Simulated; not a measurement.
# The complex V_O-Zn_Al in Al2O3 (R-3c) at charge +1

How does the lattice of Al2O3 (R-3c) respond to V_O-Zn_Al at charge +1, and which states lie at the filling edge? The model is a cell of 80 host atoms with 1 site emptied and Zn put on another atom's site.

Main program and level: unnamed code; plane-wave PAW DFT, PBEsol; relaxation and single points of a defect supercell at fixed charge in a uniform background.

### 1. The starting structure

The cell holds 79 atoms: 31 Al, 1 Zn and 47 O. Cell: a = 10.278 Å, b = 10.278 Å, c = 10.278 Å, α = 55.3°, β = 55.3°, γ = 55.3°. It derives from Al2O3 (space group R-3c). Nearest the centre at fractional (0.526, 0.352, 0.449): Zn2 at 0.93 Å, O18 at 2.13 Å, O47 at 2.19 Å, Al52 at 2.24 Å, O20 at 2.24 Å, O26 at 2.24 Å, Al41 at 2.47 Å, Al53 at 2.69 Å. The cell carries charge +1.

Structure file:

```xyz
79
Lattice="4.7733 2.7559 8.6752 -4.7733 2.7559 8.6752 0.0000 -5.5117 8.6752" Properties=species:S:1:pos:R:3 pbc="T T T"
Al    0.0000    0.0000    8.4317
Zn    0.0000    0.0000   11.0876
Al    0.0000    0.0000    1.9253
Al    0.0000    0.0000    4.5811
O     0.9268   -1.3779    5.4220
O     1.6567    0.1137    7.5908
O    -1.6567   -0.1137    5.4220
O     0.7299    1.4916    5.4220
O    -0.7299   -1.4916    7.5908
O    -0.9268    1.3779    7.5908
Al    0.0000   -2.7559   12.7694
Al    0.0000   -2.7559   15.4252
Al    0.0000   -2.7559    6.2629
Al    0.0000   -2.7559    8.9188
O     0.9268   -4.1338    9.7597
O     1.6567   -2.6422   11.9285
O    -1.6567   -2.8696    9.7597
O     0.7299   -1.2642    9.7597
O    -0.7299   -4.2475   11.9285
O    -0.9268   -1.3779   11.9285
Al   -2.3867    1.3779   12.7694
Al   -2.3867    1.3779   15.4252
Al   -2.3867    1.3779    6.2629
Al   -2.3867    1.3779    8.9188
O    -1.4598    0.0000    9.7597
O    -0.7299    1.4916   11.9285
O    -4.0434    1.2642    9.7597
O    -1.6567    2.8696    9.7597
O    -3.1166   -0.1137   11.9285
O    -3.3135    2.7559   11.9285
Al   -2.3867   -1.3779   17.1070
Al   -2.3867   -1.3779   19.7628
Al   -2.3867   -1.3779   10.6005
Al   -2.3867   -1.3779   13.2564
O    -1.4598   -2.7559   14.0973
O    -0.7299   -1.2642   16.2661
O    -4.0434   -1.4916   14.0973
O    -1.6567    0.1137   14.0973
O    -3.1166   -2.8696   16.2661
O    -3.3135    0.0000   16.2661
Al    2.3867    1.3779   12.7694
Al    2.3867    1.3779   15.4252
Al    2.3867    1.3779    6.2629
Al    2.3867    1.3779    8.9188
O     3.3135    0.0000    9.7597
O     4.0434    1.4916   11.9285
O     0.7299    1.2642    9.7597
O     3.1166    2.8696    9.7597
O     1.4598    2.7559   11.9285
Al    2.3867   -1.3779   17.1070
Al    2.3867   -1.3779   19.7628
Al    2.3867   -1.3779   10.6005
Al    2.3867   -1.3779   13.2564
O     3.3135   -2.7559   14.0973
O     4.0434   -1.2642   16.2661
O     0.7299   -1.4916   14.0973
O     3.1166    0.1137   14.0973
O     1.6567   -2.8696   16.2661
O     1.4598    0.0000   16.2661
Al    0.0000    2.7559   17.1070
Al    0.0000    2.7559   19.7628
Al    0.0000    2.7559   10.6005
Al    0.0000    2.7559   13.2564
O     0.9268    1.3779   14.0973
O     1.6567    2.8696   16.2661
O    -1.6567    2.6422   14.0973
O     0.7299    4.2475   14.0973
O    -0.7299    1.2642   16.2661
O    -0.9268    4.1338   16.2661
Al    0.0000    0.0000   21.4446
Al    0.0000    0.0000   24.1004
Al    0.0000    0.0000   14.9382
Al    0.0000    0.0000   17.5940
O     0.9268   -1.3779   18.4349
O     1.6567    0.1137   20.6037
O    -1.6567   -0.1137   18.4349
O     0.7299    1.4916   18.4349
O    -0.7299   -1.4916   20.6037
O    -0.9268    1.3779   20.6037
```

Screening for the image-charge correction: ε∞ = (3.29, 3.29, 3.26), ε0 = (9.66, 9.66, 11.75), from a response run on this crystal (DFPT, PBEsol) at that run's own cell.

The cell's shortest repeat is 9.5 Å.

### 2. Geometry, PBEsol

Each atom starts 0.05 Å or so off its site in a random direction. Forces are taken at one point at (¼, ¼, ¼). The cell holds 1 electron fewer than the neutral one, with a uniform background that keeps it neutral on the whole.

Input file qp1.relax/input.yaml:

```yaml
crystal:
  lattice:
    - [2.38665266, 1.37793456, 4.33762254]
    - [-2.38665266, 1.37793456, 4.33762254]
    - [0.0, -2.75586912, 4.33762254]
  atoms:
    - { symbol: Al, position: [0.6479532, 0.6479532, 0.6479532] }
    - { symbol: Al, position: [0.8520468, 0.8520468, 0.8520468] }
    - { symbol: Al, position: [0.1479532, 0.1479532, 0.1479532] }
    - { symbol: Al, position: [0.3520468, 0.3520468, 0.3520468] }
    - { symbol: O, position: [0.44416831, 0.05583169, 0.75] }
    - { symbol: O, position: [0.94416831, 0.25, 0.55583169] }
    - { symbol: O, position: [0.05583169, 0.75, 0.44416831] }
    - { symbol: O, position: [0.75, 0.44416831, 0.05583169] }
    - { symbol: O, position: [0.25, 0.55583169, 0.94416831] }
    - { symbol: O, position: [0.55583169, 0.94416831, 0.25] }
  supercell: [2, 2, 2]
  defects: [{ vacancy: 48 }, { substitution: { at: 1, symbol: Zn } }]
total_charge: 1
basis:
  ecutwfc: 420
  xc_grid: 2
hamiltonian:
  xc: pbesol
  pseudopotentials: { kind: paw, paw: { folder: soft_1 }, xc_functional: pbe }
kpoints:
  mp_grid: { grid: [1, 1, 1], shift: [0.25, 0.25, 0.25] }
scf:
  occupations: { method: fixed }
  max_iter: 60
output:
  forces: true
  charged_corrections:
    epsilon: [3.29, 3.29, 3.26]
    static_epsilon: [9.66, 9.66, 11.75]
    defect_position: [0.525512, 0.35197, 0.449054]
relax:
  f_tol: 0.02
  max_steps: 80
  random_displacement: { amplitude: 0.05, seed: 2902 }
checkpoint:
  write: "../qp1.relax.run"
  compress: false
  write_wavefunctions: true
  write_every: 100000
```

The run is started by

```console
> dft run input.yaml --threads 4 --pin off --max-ram 7536MiB --backend cpu --events-out ev --progress --plain --runs-dir out
```

Numbers of over 12 decimals in the logs are rounded to 6 here.

Log:

```text
[... repeated set-up lines and file paths are left out, and long positions are rounded to six places ...]
Engine: dft, aarch64-unknown-linux-gnu
Pseudopotentials: kind: paw
Pseudopotential: Al, paw, valence charge 3, recommended cutoff 420 eV (normal), soft_1/Al.paw
Pseudopotential: Zn, paw, valence charge 12, recommended cutoff 420 eV (normal), soft_1/Zn.paw
Pseudopotential: O, paw, valence charge 6, recommended cutoff 420 eV (normal), soft_1/O.paw
Functional definition: PBEsol
  exchange = pbesol_x
  correlation = pbesol_c
Crystal: 79 atoms, lattice volume = 684.717 Å³
Basis set: ecut = 420 eV, 13355 PW (Γ), exchange–correlation on 144×144×144 points (8 copies of the dense FFT grid, shifted against one another)
Bands: 272, of which v1, the nominal top of the filled ones, is band 193 counted from 1 (192 counted from 0)
Symmetry: 1 space group operations
k-points: 1
Non-local potential: Al, projectors of the file, l = 0: 2, l = 1: 2, l = 2: 1
Non-local potential: Zn, projectors of the file, l = 0: 2, l = 1: 2, l = 2: 3, l = 3: 1
Non-local potential: O, projectors of the file, l = 0: 2, l = 1: 2, l = 2: 1
PAW form: soft (Blöchl's): semilocal exchange-correlation on the pseudo side does not see the compensation charge
PAW frozen core: Al, regenerated for the run's functional, and the local potential with it (the file was generated under x = pbe(κ = 0.804, μ = 0.219515), c = pbe(β = 0.066725))
PAW frozen core: Zn, regenerated for the run's functional, and the local potential with it (the file was generated under x = pbe(κ = 0.804, μ = 0.219515), c = pbe(β = 0.066725))
PAW frozen core: O, regenerated for the run's functional, and the local potential with it (the file was generated under x = pbe(κ = 0.804, μ = 0.219515), c = pbe(β = 0.066725))
PAW one-centre angular grid: Al, 110 points (default); XC on 64 Gauss nodes
PAW one-centre angular grid: Zn, 590 points (default); XC on 64 Gauss nodes
PAW one-centre angular grid: O, 110 points (default); XC on 64 Gauss nodes
Initial density: superposition of atomic densities (chi_scale 0.1, normalization cell, long waves kept (reshape's long-wave potential 0.58 eV rms))
Initial wavefunctions: pseudopotential atomic-orbital guess
Functional: x = pbesol(κ = 0.804, μ = 0.123457), c = pbesol(β = 0.046)
SCF iter   1: F=—  HF=-46056.283717 eV  |F-HF|=—  |Δ(HF+E_count)|=         —  Δρ=1.26e-1  dr2=1.04e2  ethr=3.10e-3  ⟨swp⟩=5.0  Hψ=837  notcnv=0  defer=77
preconditioner: auto → Resta (q_TF=auto, 2.480 Å⁻¹)  ε∞=3.3  [insulator: Δε(μ)=2.300 eV  Ē_g=18.218 eV  n_scr=174 (ndim 8)  ℏωp=27.9 eV  f_vac=0.000  ε∞_Penn≈3.3]
SCF iter   2: F=—  HF=-46027.565338 eV  |F-HF|=—  |Δ(HF+E_count)|=    2.87e1  Δρ=4.18e-2  dr2=7.18e0  ethr=3.10e-3  ⟨swp⟩=4.0  Hψ=483  notcnv=0  defer=77
SCF iter   3: F=—  HF=-46025.670479 eV  |F-HF|=—  |Δ(HF+E_count)|=    1.89e0  Δρ=2.13e-2  dr2=1.99e0  ethr=1.86e-3  ⟨swp⟩=3.0  Hψ=344  notcnv=0  defer=77
SCF iter   4: F=—  HF=-46025.597569 eV  |F-HF|=—  |Δ(HF+E_count)|=   7.29e-2  Δρ=1.68e-2  dr2=1.28e0  ethr=5.17e-4  ⟨swp⟩=3.0  Hψ=420  notcnv=0  defer=77
SCF iter   5: F=—  HF=-46025.360677 eV  |F-HF|=—  |Δ(HF+E_count)|=   2.37e-1  Δρ=2.50e-3  dr2=3.24e-2  ethr=3.30e-4  ⟨swp⟩=2.0  Hψ=419  notcnv=0  defer=77
SCF iter   6: F=—  HF=-46025.364178 eV  |F-HF|=—  |Δ(HF+E_count)|=   3.50e-3  Δρ=1.95e-3  dr2=2.35e-2  ethr=8.39e-6  ⟨swp⟩=3.0  Hψ=566  notcnv=0  defer=77
SCF iter   7: F=—  HF=-46025.360513 eV  |F-HF|=—  |Δ(HF+E_count)|=   3.67e-3  Δρ=4.34e-4  dr2=1.11e-3  ethr=6.08e-6  ⟨swp⟩=2.0  Hψ=348  notcnv=0  defer=77
SCF iter   8: F=—  HF=-46025.361432 eV  |F-HF|=—  |Δ(HF+E_count)|=   9.19e-4  Δρ=3.78e-4  dr2=7.71e-4  ethr=2.88e-7  ⟨swp⟩=2.0  Hψ=380  notcnv=0  defer=77
SCF iter   9: F=—  HF=-46025.361468 eV  |F-HF|=—  |Δ(HF+E_count)|=   3.61e-5  Δρ=1.71e-4  dr2=1.38e-4  ethr=2.00e-7  ⟨swp⟩=2.0  Hψ=349  notcnv=0  defer=77
SCF iter  10: F=—  HF=-46025.361457 eV  |F-HF|=—  |Δ(HF+E_count)|=   1.05e-5  Δρ=6.66e-5  dr2=2.50e-5  ethr=3.58e-8  ⟨swp⟩=2.0  Hψ=346  notcnv=0  defer=77
SCF iter  11: F=-46025.361456 eV  HF=-46025.361456 eV  |F-HF|=1.45e-7  |Δ(HF+E_count)|=   1.16e-6  Δρ=1.77e-5  dr2=1.93e-6  ethr=2.59e-9  ⟨swp⟩=5.0  Hψ=800  notcnv=0
SCF 1 converged in 11 iterations: F = -46025.361456 eV  dr2 = 1.93e-6
  greatest PAW one-centre occupation: 0.997 electrons in one spin orbital (limit 2), on the Zn atom at site 1 (counted from 0), in its partial waves of l = 2
relax step   1: F+E_penalty+E_count = -46025.36145647 eV  Δ(F+E_penalty+E_count) = +0.000e0 eV  max|allowed force component| = 3.736e0 eV/Å  Δτ_max = 0.0000 Å  (11 SCF iters, dr2 threshold 1.00e-5 eV, accepted)
[... the SCF cycles and remarks between the steps are left out from here to the last step ...]
relax step   2: F+E_penalty+E_count = -46028.08173805 eV  Δ(F+E_penalty+E_count) = -2.720e0 eV  max|allowed force component| = 2.101e0 eV/Å  Δτ_max = 0.1401 Å  (6 SCF iters, dr2 threshold 1.00e-4 eV, accepted)
relax step   3: F+E_penalty+E_count = -46029.25794475 eV  Δ(F+E_penalty+E_count) = -1.176e0 eV  max|allowed force component| = 8.996e-1 eV/Å  Δτ_max = 0.2000 Å  (7 SCF iters, dr2 threshold 1.00e-4 eV, accepted)
relax step   4: F+E_penalty+E_count = -46029.47409315 eV  Δ(F+E_penalty+E_count) = -2.161e-1 eV  max|allowed force component| = 7.566e-1 eV/Å  Δτ_max = 0.1182 Å  (7 SCF iters, dr2 threshold 1.00e-4 eV, accepted)
relax step   5: F+E_penalty+E_count = -46029.54569507 eV  Δ(F+E_penalty+E_count) = -7.160e-2 eV  max|allowed force component| = 1.466e-1 eV/Å  Δτ_max = 0.0912 Å  (6 SCF iters, dr2 threshold 1.00e-4 eV, accepted)
relax step   6: F+E_penalty+E_count = -46029.55436704 eV  Δ(F+E_penalty+E_count) = -8.672e-3 eV  max|allowed force component| = 6.571e-2 eV/Å  Δτ_max = 0.0148 Å  (6 SCF iters, dr2 threshold 1.34e-6 eV, accepted)
SCF iter   1: F=—  HF=-46029.555176 eV  |F-HF|=—  |Δ(HF+E_count)|=         —  Δρ=2.99e-4  dr2=5.99e-4  ethr=1.93e-6  ⟨swp⟩=5.0  Hψ=533  notcnv=0  defer=77
SCF iter   2: F=—  HF=-46029.555018 eV  |F-HF|=—  |Δ(HF+E_count)|=   1.58e-4  Δρ=1.57e-4  dr2=1.83e-4  ethr=1.55e-7  ⟨swp⟩=1.0  Hψ=280  notcnv=0  defer=77
SCF iter   3: F=—  HF=-46029.554944 eV  |F-HF|=—  |Δ(HF+E_count)|=   7.38e-5  Δρ=5.43e-5  dr2=1.45e-5  ethr=4.74e-8  ⟨swp⟩=2.0  Hψ=336  notcnv=0  defer=74
SCF iter   4: F=—  HF=-46029.555427 eV  |F-HF|=—  |Δ(HF+E_count)|=   4.83e-4  Δρ=1.70e-5  dr2=1.77e-6  ethr=3.76e-9  ⟨swp⟩=2.0  Hψ=379  notcnv=0  defer=74
SCF iter   5: F=—  HF=-46029.555426 eV  |F-HF|=—  |Δ(HF+E_count)|=   2.65e-7  Δρ=9.55e-6  dr2=3.62e-7  ethr=4.58e-10  ⟨swp⟩=2.0  Hψ=336  notcnv=0  defer=74
SCF iter   6: F=-46029.555426 eV  HF=-46029.555426 eV  |F-HF|=6.00e-9  |Δ(HF+E_count)|=   1.52e-7  Δρ=2.44e-6  dr2=2.31e-8  ethr=2.59e-11  ⟨swp⟩=5.0  Hψ=806  notcnv=0
SCF 7 converged in 6 iterations: F = -46029.555426 eV  dr2 = 2.31e-8
relax step   7: F+E_penalty+E_count = -46029.55542632 eV  Δ(F+E_penalty+E_count) = -1.059e-3 eV  max|allowed force component| = 7.952e-3 eV/Å  Δτ_max = 0.0046 Å  (6 SCF iters, accepted)
NSCF: frozen V_eff on 1 k-points
the band table was solved once a step of the walk had ended and its energy, with any forces and stress, was formed, with the checks that follow a solve (1378 applications of the Hamiltonian). They found nothing against the state; [...]
SCF converged after 6 iterations
Free energy (F): -46029.555426 eV
Harris-Foulkes:  -46029.555426 eV  (|F-HF|=6.00e-9)
Internal energy: -46029.555426 eV  (E = F + TS)
E sigma→0 (E₀):  -46029.555426 eV
Fermi energy:    8.006860 eV
--- Per-component energies (eV) ---
  E_band       = 463.947433
  E_kinetic    = 9027.057525
  E_local      = -17810.369342  (includes V_loc(G=0)·N_el)
  E_nonlocal   = 3590.827909
  E_hartree    = 6792.543871
  E_xc         = -4636.822822
  E_vxc        = -5328.815783  (∫ρ·V_xc dr)
  E_paw        = -23425.900727  (= ΣΔE_a)
  E_vpaw       = -2599.880190  (= ΣTr[D̂ρ^β])
  E_aug_tail   = 0.036910  (compensation charges beyond the density's cutoff)
  E_ewald      = -19569.977950
  E_core_change = 3.049199  (= ΣΔE_core)
  E_smearing   = -0.000000  (= −TS)
  E_closure    = 0.000000  (closes the sum)
  E_deformation_potential = 18.393822  (in the stress; not in F)
  Σ components = -46029.555426   (vs F -46029.555426, Δ=0.00e0)
--- Forces (eV/Å), atoms counted from 1 ---
  atom   1  Al    -0.00000807    -0.00504768    -0.00110960
  atom   2  Zn     0.00274301     0.00245963    -0.00425355
  [... 13 atoms left out ...]
  atom  16  O      0.00006836     0.00203213    -0.00345859
  [... 1 atom left out ...]
  atom  18  O      0.00195346     0.00557761     0.00570122
  [... 1 atom left out ...]
  atom  20  O     -0.00062336    -0.00403777     0.00168047
  [... 4 atoms left out ...]
  atom  25  O     -0.00244616     0.00399282    -0.00795224
  atom  26  O      0.00505642    -0.00088173     0.00203867
  [... 14 atoms left out ...]
  atom  41  Al     0.00212886    -0.00224435     0.00432093
  [... 5 atoms left out ...]
  atom  47  O     -0.00282115    -0.00603855     0.00791247
  [... 4 atoms left out ...]
  atom  52  Al     0.00211645     0.00150669     0.00423536
  atom  53  Al    -0.00026243     0.00072318     0.00017649
  [... 26 atoms left out ...]
  max |Σ_I F_I| component: 5.32e-5 eV/Å
--- Charged-cell corrections in eV (Makov–Payne, q = +1.000 e, ε = [9.660, 9.660, 11.750]) ---
  F (periodic)     = -46029.555426  (uncorrected; the corrections below are reported, never added to it)
  E_corr1          = +0.228800  (monopole, q²α_M/2ε̄L, of the cell on which ε is isotropic)
  F Makov-Payne    = -46029.326627  (F + E_corr1; no measured alignment; for a localised charge, not one spread in a band: unchecked)
  no potential alignment in this run, which stands beside a crystal: run the host's input off dft write-host-input, and read the two finished runs by dft place-levels (neither reads a slab, a wire or a sheet, whose cell leaves a vacuum)
--- Band table (eV) ---
  k-point 0: bands = ["-11.5799", "-11.0721", "-10.7476", "-10.6134", [... 264 left out ...] "20.3382", "20.3940", "20.4189", "20.4826"]
--- Relaxed structure (7 steps of the walk, 7 accepted, 0 SCFs on fresh bases) ---
  F+E_penalty+E_count = -46029.55542632 eV   max|allowed force component| = 7.952e-3 eV/Å
  atoms:
    - { symbol: Al, position: [0.325634, 0.325490, 0.325383] }
    - { symbol: Zn, position: [0.417490, 0.437507, 0.427464] }
    [... 13 atoms left out ...]
    - { symbol: O, position: [0.477484, 0.130288, 0.764812] }
    [... 1 atom left out ...]
    - { symbol: O, position: [0.378293, 0.211694, 0.530027] }
    [... 1 atom left out ...]
    - { symbol: O, position: [0.265823, 0.474806, 0.636580] }
    [... 4 atoms left out ...]
    - { symbol: O, position: [0.208187, 0.528931, 0.376930] }
    - { symbol: O, position: [0.477126, 0.635902, 0.265883] }
    [... 14 atoms left out ...]
    - { symbol: Al, position: [0.852191, 0.332784, 0.303147] }
    [... 5 atoms left out ...]
    - { symbol: O, position: [0.532106, 0.372859, 0.218057] }
    [... 4 atoms left out ...]
    - { symbol: Al, position: [0.565855, 0.056016, 0.583263] }
    - { symbol: Al, position: [0.680931, 0.166109, 0.693580] }
    [... 26 atoms left out ...]
```

Run time: 66 s. Hardware: 4 threads of Arm Neoverse V1, shared host; peak memory 1.4 GiB.

Step by step:

```tsv
step	energy less that of the first step (eV)	largest force component (eV/Å)
1	0.0000	3.7355
2	-2.7203	2.1014
3	-3.8965	0.8996
4	-4.1126	0.7566
5	-4.1842	0.1466
6	-4.1929	0.0657
7	-4.1940	0.0080
```

The atoms that moved most (Å, from the sites as typed, ahead of the random displacement, the mean shift of all atoms taken out):

```tsv
atom	dx	dy	dz	length
Al41	0.090	0.216	0.143	0.274
Al52	0.044	-0.124	-0.144	0.195
Al53	0.068	-0.111	0.111	0.171
O25	-0.074	-0.047	-0.093	0.127
O79	-0.109	0.057	0.008	0.123
O26	-0.031	0.110	0.036	0.119
O20	-0.073	-0.090	0.021	0.118
Zn2	-0.098	0.000	0.040	0.106
```

The largest force component ends at 0.0080 eV/Å, within the tolerance of 0.02 eV/Å. The energy fell by 4.19 eV, counted from the randomly displaced start.

Neighbours of the ideal centre at the end:

```tsv
atom	distance (Å)
Zn2	1.002
O18	2.178
O47	2.223
O26	2.340
O20	2.349
Al52	2.402
O16	2.649
Al41	2.724
```

(Part 1 of 2 ends here.)

[Logs are printed without paths, hosts, clocks, repeated set-up lines and the standing remarks that a program may print on its own settings, such as how far it seeks lower states.]

[Hosts, paths, dates, database ids (printed as entryN), source tags and the programs' standing remarks are cut or masked in the printed files.]

[A defect's name tells the site on which it was built; relaxed atoms can leave that site.]

[For some hosts the program warned that the k-mesh of the response run may be too coarse for force constants and the static dielectric constant; such warnings are not shown here.]
